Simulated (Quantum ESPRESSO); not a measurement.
# GeS: valence-band photoemission, part 8 of 13

What would valence photoemission of GeS look like, and what sets its shape?

From the literature, measured:
- Band energy, separation of the valence valley along Gamma-Y from the VBM (magnitude, approximate): 0.5 eV (ARPES, 27 eV photons; freshly cleaved single crystal; 93 K; read off the ARPES map at a single photon energy (27 eV); out-of-plane dispersion shifts the bands). “Unraveling electronic structure of GeS through ARPES and its correlation with anisotropic optical and transport behavior”, 2024, arxiv:2405.14817.

Quantum ESPRESSO 7.5; DFT, PBE, plane waves, ultrasoft GBRV pseudopotentials, scalar-relativistic (the session's first sound run).

So far, gap on the k-mesh (eV): step 2 (the base run: self-consistent run) 1.13; step 6 (with spin–orbit coupling: self-consistent run) 1.12; step 8 (a coarser DOS mesh: self-consistent run) 1.13.

**9. A coarser DOS mesh: levels for the DOS**

The levels for the density of states are solved on the fixed potential, without another SCF cycle.

The input, nscf.in:

```
&control
  calculation = 'nscf'
  prefix = 'pes'
  outdir = './tmp'
  pseudo_dir = './pp'
  verbosity = 'high'
/
&system
  ibrav = 0
  nat = 8
  ntyp = 2
  ecutwfc = 40.0
  ecutrho = 200.0
  occupations = 'smearing'
  nbnd = 60
  smearing = 'fd'
  degauss = 0.00147
/
&electrons
  conv_thr = 4.8e-08
  mixing_beta = 0.5
  electron_maxstep = 120
  diago_full_acc = .true.
/
ATOMIC_SPECIES
Ge 72.6300 ge_pbe_v1.4.uspp.F.UPF
S 32.0600 s_pbe_v1.4.uspp.F.UPF
CELL_PARAMETERS angstrom
 10.481000000 0.000000000 0.000000000
 0.000000000 3.646000000 0.000000000
 0.000000000 0.000000000 4.299000000
ATOMIC_POSITIONS crystal
Ge 0.877900000 0.750000000 0.872300000
Ge 0.622100000 0.250000000 0.372300000
Ge 0.377900000 0.750000000 0.627700000
Ge 0.122100000 0.250000000 0.127700000
S 0.150500000 0.750000000 0.497700000
S 0.349500000 0.250000000 0.997700000
S 0.650500000 0.750000000 0.002300000
S 0.849500000 0.250000000 0.502300000
K_POINTS automatic
1 4 2 0 0 0
```

Started as:

```bash
$ OMP_NUM_THREADS=1 mpirun -n 4 pw.x -nk 4 -in nscf.in > nscf.out
```

The program printed:

```text
[banner, memory and clock lines left out]
Program PWSCF v.7.5 starts

          URL

     Atomic positions and unit cell read from directory:
     ./tmp/pes.save/

     Message from routine setup:
     using ibrav=0 with symmetry is DISCOURAGED, use correct ibrav instead

     G-vector sticks info

     bravais-lattice index     =            0
     lattice parameter (alat)  =      19.8062  a.u.
     unit-cell volume          =    1108.6218 (a.u.)^3
     number of atoms/cell      =            8
     number of atomic types    =            2
     number of electrons       =        80.00
     number of Kohn-Sham states=           60
     kinetic-energy cutoff     =      40.0000  Ry
     charge density cutoff     =     200.0000  Ry
     Exchange-correlation=  SLA  PW   PBX  PBC
                           (   1   4   3   4   0   0   0)

     celldm(1)=  19.806220  celldm(2)=   0.000000  celldm(3)=   0.000000
     celldm(4)=   0.000000  celldm(5)=   0.000000  celldm(6)=   0.000000

     crystal axes: (cart. coord. in units of alat)
               a(1) = (   1.000000   0.000000   0.000000 )
               a(2) = (   0.000000   0.347868   0.000000 )
               a(3) = (   0.000000   0.000000   0.410171 )

     reciprocal axes: (cart. coord. in units 2 pi/alat)
               b(1) = (  1.000000  0.000000  0.000000 )
               b(2) = (  0.000000  2.874657  0.000000 )
               b(3) = (  0.000000  0.000000  2.438009 )

     PseudoPot. # 1 for Ge read from file:
     ./pp/ge_pbe_v1.4.uspp.F.UPF
     Pseudo is Ultrasoft + core correction, Zval = 14.0
     Generated by new atomic code, or converted to UPF format
     Using radial grid of  873 points,  6 beta functions with:
                l(1) =   0
                l(2) =   0
                l(3) =   1
                l(4) =   1
                l(5) =   2
                l(6) =   2
     Q(r) pseudized with  8 coefficients,  rinner =    1.400   1.400   1.400
                                                       1.400   1.400

     PseudoPot. # 2 for S  read from file:
     ./pp/s_pbe_v1.4.uspp.F.UPF
     Pseudo is Ultrasoft + core correction, Zval =  6.0
     Generated by new atomic code, or converted to UPF format
     Using radial grid of  907 points,  6 beta functions with:
                l(1) =   0
                l(2) =   0
                l(3) =   1
                l(4) =   1
                l(5) =   2
                l(6) =   2
     Q(r) pseudized with  8 coefficients,  rinner =    1.300   1.300   1.300
                                                       1.300   1.300

     atomic species   valence    mass     pseudopotential
     Ge               14.00    72.63000     Ge( 1.00)
     S                 6.00    32.06000     S ( 1.00)

      8 Sym. Ops., with inversion, found ( 6 have fractional translation)

                                    s                        frac. trans.

      isym =  1     identity

 cryst.   s( 1) = (     1          0          0      )
                  (     0          1          0      )
                  (     0          0          1      )

 cart.    s( 1) = (  1.0000000  0.0000000  0.0000000 )
                  (  0.0000000  1.0000000  0.0000000 )
                  (  0.0000000  0.0000000  1.0000000 )

      isym =  2     180 deg rotation - cart. axis [0,0,1]

 cryst.   s( 2) = (    -1          0          0      )    f =(  0.5000000 )
                  (     0         -1          0      )       (  0.0000000 )
                  (     0          0          1      )       ( -0.5000000 )

 cart.    s( 2) = ( -1.0000000  0.0000000  0.0000000 )    f =(  0.5000000 )
                  (  0.0000000 -1.0000000  0.0000000 )       (  0.0000000 )
                  (  0.0000000  0.0000000  1.0000000 )       ( -0.2050854 )

      isym =  3     180 deg rotation - cart. axis [0,1,0]

 cryst.   s( 3) = (    -1          0          0      )    f =(  0.0000000 )
                  (     0          1          0      )       ( -0.5000000 )
                  (     0          0         -1      )       (  0.0000000 )

 cart.    s( 3) = ( -1.0000000  0.0000000  0.0000000 )    f =(  0.0000000 )
                  (  0.0000000  1.0000000  0.0000000 )       ( -0.1739338 )
                  (  0.0000000  0.0000000 -1.0000000 )       (  0.0000000 )

      isym =  4     180 deg rotation - cart. axis [1,0,0]

 cryst.   s( 4) = (     1          0          0      )    f =(  0.5000000 )
                  (     0         -1          0      )       ( -0.5000000 )
                  (     0          0         -1      )       (  0.5000000 )

 cart.    s( 4) = (  1.0000000  0.0000000  0.0000000 )    f =(  0.5000000 )
                  (  0.0000000 -1.0000000  0.0000000 )       ( -0.1739338 )
                  (  0.0000000  0.0000000 -1.0000000 )       (  0.2050854 )

      isym =  5     inversion

 cryst.   s( 5) = (    -1          0          0      )
                  (     0         -1          0      )
                  (     0          0         -1      )

 cart.    s( 5) = ( -1.0000000  0.0000000  0.0000000 )
                  (  0.0000000 -1.0000000  0.0000000 )
                  (  0.0000000  0.0000000 -1.0000000 )

      isym =  6     inv. 180 deg rotation - cart. axis [0,0,1]

 cryst.   s( 6) = (     1          0          0      )    f =(  0.5000000 )
                  (     0          1          0      )       (  0.0000000 )
                  (     0          0         -1      )       (  0.5000000 )

 cart.    s( 6) = (  1.0000000  0.0000000  0.0000000 )    f =(  0.5000000 )
                  (  0.0000000  1.0000000  0.0000000 )       (  0.0000000 )
                  (  0.0000000  0.0000000 -1.0000000 )       (  0.2050854 )

      isym =  7     inv. 180 deg rotation - cart. axis [0,1,0]

 cryst.   s( 7) = (     1          0          0      )    f =(  0.0000000 )
                  (     0         -1          0      )       ( -0.5000000 )
                  (     0          0          1      )       (  0.0000000 )

 cart.    s( 7) = (  1.0000000  0.0000000  0.0000000 )    f =(  0.0000000 )
                  (  0.0000000 -1.0000000  0.0000000 )       ( -0.1739338 )
                  (  0.0000000  0.0000000  1.0000000 )       (  0.0000000 )

      isym =  8     inv. 180 deg rotation - cart. axis [1,0,0]

 cryst.   s( 8) = (    -1          0          0      )    f =(  0.5000000 )
                  (     0          1          0      )       ( -0.5000000 )
                  (     0          0          1      )       ( -0.5000000 )

 cart.    s( 8) = ( -1.0000000  0.0000000  0.0000000 )    f =(  0.5000000 )
                  (  0.0000000  1.0000000  0.0000000 )       ( -0.1739338 )
                  (  0.0000000  0.0000000  1.0000000 )       ( -0.2050854 )

   Cartesian axes

     site n.     atom                  positions (alat units)
         1        Ge     tau(   1) = (   0.8779000   0.2609007   0.3577920  )
         2        Ge     tau(   2) = (   0.6221000   0.0869669   0.1527066  )
         3        Ge     tau(   3) = (   0.3779000   0.2609007   0.2574642  )
         4        Ge     tau(   4) = (   0.1221000   0.0869669   0.0523788  )
         5        S      tau(   5) = (   0.1505000   0.2609007   0.2041420  )
         6        S      tau(   6) = (   0.3495000   0.0869669   0.4092274  )
         7        S      tau(   7) = (   0.6505000   0.2609007   0.0009434  )
         8        S      tau(   8) = (   0.8495000   0.0869669   0.2060288  )

   Crystallographic axes

     site n.     atom                  positions (cryst. coord.)
         1        Ge     tau(   1) = (  0.8779000  0.7500000  0.8723000  )
         2        Ge     tau(   2) = (  0.6221000  0.2500000  0.3723000  )
         3        Ge     tau(   3) = (  0.3779000  0.7500000  0.6277000  )
         4        Ge     tau(   4) = (  0.1221000  0.2500000  0.1277000  )
         5        S      tau(   5) = (  0.1505000  0.7500000  0.4977000  )
         6        S      tau(   6) = (  0.3495000  0.2500000  0.9977000  )
         7        S      tau(   7) = (  0.6505000  0.7500000  0.0023000  )
         8        S      tau(   8) = (  0.8495000  0.2500000  0.5023000  )

     number of k points=     6  Fermi-Dirac smearing, width (Ry)=  0.0015
                       cart. coord. in units 2pi/alat
        k(    1) = (   0.0000000   0.0000000   0.0000000), wk =   0.2500000
        k(    2) = (   0.0000000   0.0000000  -1.2190044), wk =   0.2500000
        k(    3) = (   0.0000000   0.7186643   0.0000000), wk =   0.5000000
        k(    4) = (   0.0000000   0.7186643  -1.2190044), wk =   0.5000000
        k(    5) = (   0.0000000  -1.4373286   0.0000000), wk =   0.2500000
        k(    6) = (   0.0000000  -1.4373286  -1.2190044), wk =   0.2500000

                       cryst. coord.
        k(    1) = (   0.0000000   0.0000000   0.0000000), wk =   0.2500000
        k(    2) = (   0.0000000   0.0000000  -0.5000000), wk =   0.2500000
        k(    3) = (   0.0000000   0.2500000   0.0000000), wk =   0.5000000
        k(    4) = (   0.0000000   0.2500000  -0.5000000), wk =   0.5000000
        k(    5) = (   0.0000000  -0.5000000   0.0000000), wk =   0.2500000
        k(    6) = (   0.0000000  -0.5000000  -0.5000000), wk =   0.2500000

     Dense  grid:    52951 G-vectors     FFT dimensions: (  90,  32,  40)

     Smooth grid:    37905 G-vectors     FFT dimensions: (  80,  30,  36)

     Dynamical RAM for                 wfc:       4.34 MB

     Dynamical RAM for     wfc (w. buffer):       4.34 MB

     Dynamical RAM for           str. fact:       1.62 MB

     Dynamical RAM for           local pot:       0.00 MB

     Dynamical RAM for          nlocal pot:      10.41 MB

     Dynamical RAM for                qrad:       2.27 MB

     Dynamical RAM for          rho,v,vnew:       5.06 MB

     Dynamical RAM for           G-vectors:       3.32 MB

     Dynamical RAM for          h,s,v(r/c):       0.66 MB

     Dynamical RAM for          <psi|beta>:       0.13 MB

     Dynamical RAM for                 psi:       8.67 MB

     Dynamical RAM for                hpsi:       8.67 MB

     Dynamical RAM for                spsi:       8.67 MB

     Dynamical RAM for      wfcinit/wfcrot:       8.75 MB

     Dynamical RAM for           addusdens:      38.98 MB

     Check: negative core charge=   -0.000001

     The potential is recalculated from file :
     ./tmp/pes.save/charge-density

     Starting wfcs are   52 randomized atomic wfcs +    8 random wfcs

     Band Structure Calculation
     Davidson diagonalization with overlap

     Computing kpt #:     1  of     2 on this pool

     Computing kpt #:     2  of     2 on this pool

     ethr =  6.00E-11,  avg # of iterations = 45.2

     End of band structure calculation

          k = 0.0000 0.0000 0.0000 (  4719 PWs)   bands (ev):

   -16.8949 -16.8905 -16.8866 -16.8835 -16.8825 -16.8808 -16.8802 -16.8785
   -16.8576 -16.8572 -16.8536 -16.8507 -16.8506 -16.8495 -16.8360 -16.8333
   -16.8327 -16.8318 -16.8283 -16.8276  -7.1207  -6.7371  -5.5112  -4.8630
    -0.5321   0.0889   1.7156   2.3768   2.6236   3.4297   3.6936   3.9309
     4.0089   4.3899   5.2902   5.4401   5.8345   6.6589   6.6642   7.5039
     8.6315  10.0798  10.2823  10.5498  10.6629  10.9055  11.4660  12.2217
    13.0085  13.6403  13.7503  14.0507  14.2946  15.3144  15.5511  15.5559
    15.6550  16.3880  16.6301  16.7876

     occupation numbers
     1.0000   1.0000   1.0000   1.0000   1.0000   1.0000   1.0000   1.0000
     1.0000   1.0000   1.0000   1.0000   1.0000   1.0000   1.0000   1.0000
     1.0000   1.0000   1.0000   1.0000   1.0000   1.0000   1.0000   1.0000
     1.0000   1.0000   1.0000   1.0000   1.0000   1.0000   1.0000   1.0000
     1.0000   1.0000   1.0000   1.0000   1.0000   1.0000   1.0000   1.0000
     0.0000   0.0000   0.0000   0.0000   0.0000   0.0000   0.0000   0.0000
     0.0000   0.0000   0.0000   0.0000   0.0000   0.0000   0.0000   0.0000
     0.0000   0.0000   0.0000   0.0000

          k = 0.0000 0.0000-1.2190 (  4716 PWs)   bands (ev):

   -16.8903 -16.8903 -16.8870 -16.8870 -16.8829 -16.8829 -16.8800 -16.8800
   -16.8523 -16.8523 -16.8516 -16.8516 -16.8511 -16.8511 -16.8339 -16.8339
[...]
16.8432  16.8432  16.9538  16.9538

     occupation numbers
[...]
0.0000   0.0000   0.0000   0.0000

          k = 0.0000 0.7187 0.0000 (  4730 PWs)   bands (ev):

[...]
15.7051  16.1588  17.1980  17.4379

     occupation numbers
[...]
0.0000   0.0000   0.0000   0.0000

          k = 0.0000 0.7187-1.2190 (  4736 PWs)   bands (ev):

[...]
17.5217  17.5217  17.9689  17.9689

     occupation numbers
[...]
0.0000   0.0000   0.0000   0.0000

          k = 0.0000-1.4373 0.0000 (  4746 PWs)   bands (ev):

[...]
17.5522  17.5522  18.2880  18.2880

     occupation numbers
[...]
0.0000   0.0000   0.0000   0.0000

          k = 0.0000-1.4373-1.2190 (  4764 PWs)   bands (ev):

[...]
13.3662  13.3662  14.7486  14.7486  14.8795  14.8795  15.2650  15.2650
    17.2229  17.2229  17.7832  17.7832

     occupation numbers
     1.0000   1.0000   1.0000   1.0000   1.0000   1.0000   1.0000   1.0000
     1.0000   1.0000   1.0000   1.0000   1.0000   1.0000   1.0000   1.0000
     1.0000   1.0000   1.0000   1.0000   1.0000   1.0000   1.0000   1.0000
     1.0000   1.0000   1.0000   1.0000   1.0000   1.0000   1.0000   1.0000
     1.0000   1.0000   1.0000   1.0000   1.0000   1.0000   1.0000   1.0000
     0.0000   0.0000   0.0000   0.0000   0.0000   0.0000   0.0000   0.0000
     0.0000   0.0000   0.0000   0.0000   0.0000   0.0000   0.0000   0.0000
     0.0000   0.0000   0.0000   0.0000

     the Fermi energy is     8.0633 ev
     (compare with:     8.2069 eV, computed in scf)

     XML data file, pseudopotentials, collected wavefunctions

                                        0.00s GPU  (     126 calls)
```

Run time: 12 s. Hardware: 4 MPI ranks of Arm Neoverse V1, shared host.

This step gave:

```yaml
fermi_energy: 8.063 eV
```

(Continued in part 9 of 13.)

[Logs are printed without paths, hosts, clocks, repeated set-up lines and the standing remarks that a program may print on its own settings, such as how far it seeks lower states.]

[Hosts, paths, dates, database ids (printed as entryN), source tags and the programs' standing remarks are cut or masked in the printed files.]

[Maps of the electrostatic potential energy from the unnamed code leave out the sawtooth potential of an applied field or a dipole correction, so their vacuum need not be flat; work functions include it.]

[Peak lists hold at most the 14 tallest peaks of each spectrum; further lines can be left out.]
